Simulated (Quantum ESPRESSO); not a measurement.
## MgS: electronic free energy of the static lattice less the lowest against volume, fitted and tested on a withheld row

System: MgS, 1 Mg and 1 S in the cell, space group F-43m. From the study “MgS (F-43m): phonon deformation potentials, worked out”.

Method: DFT LDA, scalar-relativistic, plane waves, JTH PAW pseudopotentials (Quantum ESPRESSO 7.5). Settings shared by all rows: cutoff 60 Ry, 8×8×8 k-mesh, fixed occupations, SCF threshold 1.00e-12 Ry.

Each row is one run; the cell is scaled evenly and the fractional positions agree within 0.0002.

Results; the value marked ? is withheld (times on 4 MPI ranks of Intel Xeon Platinum 8488C (Sapphire Rapids), shared host):

| volume (Å³/atom) | electronic free energy of the static lattice less the lowest (meV/atom) | time |
| --- | --- | --- |
| 20.618 | 16.85 | 7.6 s |
| 21.276 | ? | 5.1 s |
| 21.934 | 0.00 | 7.2 s |
| 22.592 | 3.59 | 5.5 s |
| 23.25 | 13.71 | 5.5 s |

Q: What electronic free energy of the static lattice less the lowest should the row at volume = 21.276 Å³/atom hold? Fit a suitable law to the other rows.

**Law.** Energy against volume follows the Birch–Murnaghan form, which is a polynomial in the Eulerian strain: second order (which fixes B′ at 4), a parabola in t = (V/21.934)^(−2/3) − 1. In symbols, E = c0 + c1 t + c2 t², with electronic free energy of the static lattice less the lowest in meV/atom.

**Fit.** Least squares on 4 rows gives c0 = 0.0021017, c1 = 1.1247 and c2 = 9473.55.

| volume (Å³/atom) | t | computed | fit | computed − fit |
| --- | --- | --- | --- | --- |
| 20.618 | 0.042112 | 16.85 | 16.850 | 0.000 |
| 21.934 | 0 | 0.00 | 0.002 | -0.002 |
| 22.592 | -0.019512 | 3.59 | 3.587 | 0.003 |
| 23.25 | -0.0381 | 13.71 | 13.711 | -0.001 |

The slope vanishes at t = -5.94e-5, so the minimum lies at V = 21.934 × (1 + t)^(−3/2) = 21.94 Å³/atom. There B = V d²E/dV² = (4/9)(1 + t)² (d²E/dt²) / V = 61.5 GPa.

**Prediction.** At volume = 21.276 Å³/atom, t = 0.020513, so the law predicts 4.012 meV/atom. The computed value is 4.00 meV/atom, 0.012 below the prediction. The row lies between fitted rows, so this is an interpolation.

[Hosts, paths, dates, database ids (printed as entryN), source tags and the programs' standing remarks are cut or masked in the printed files.]
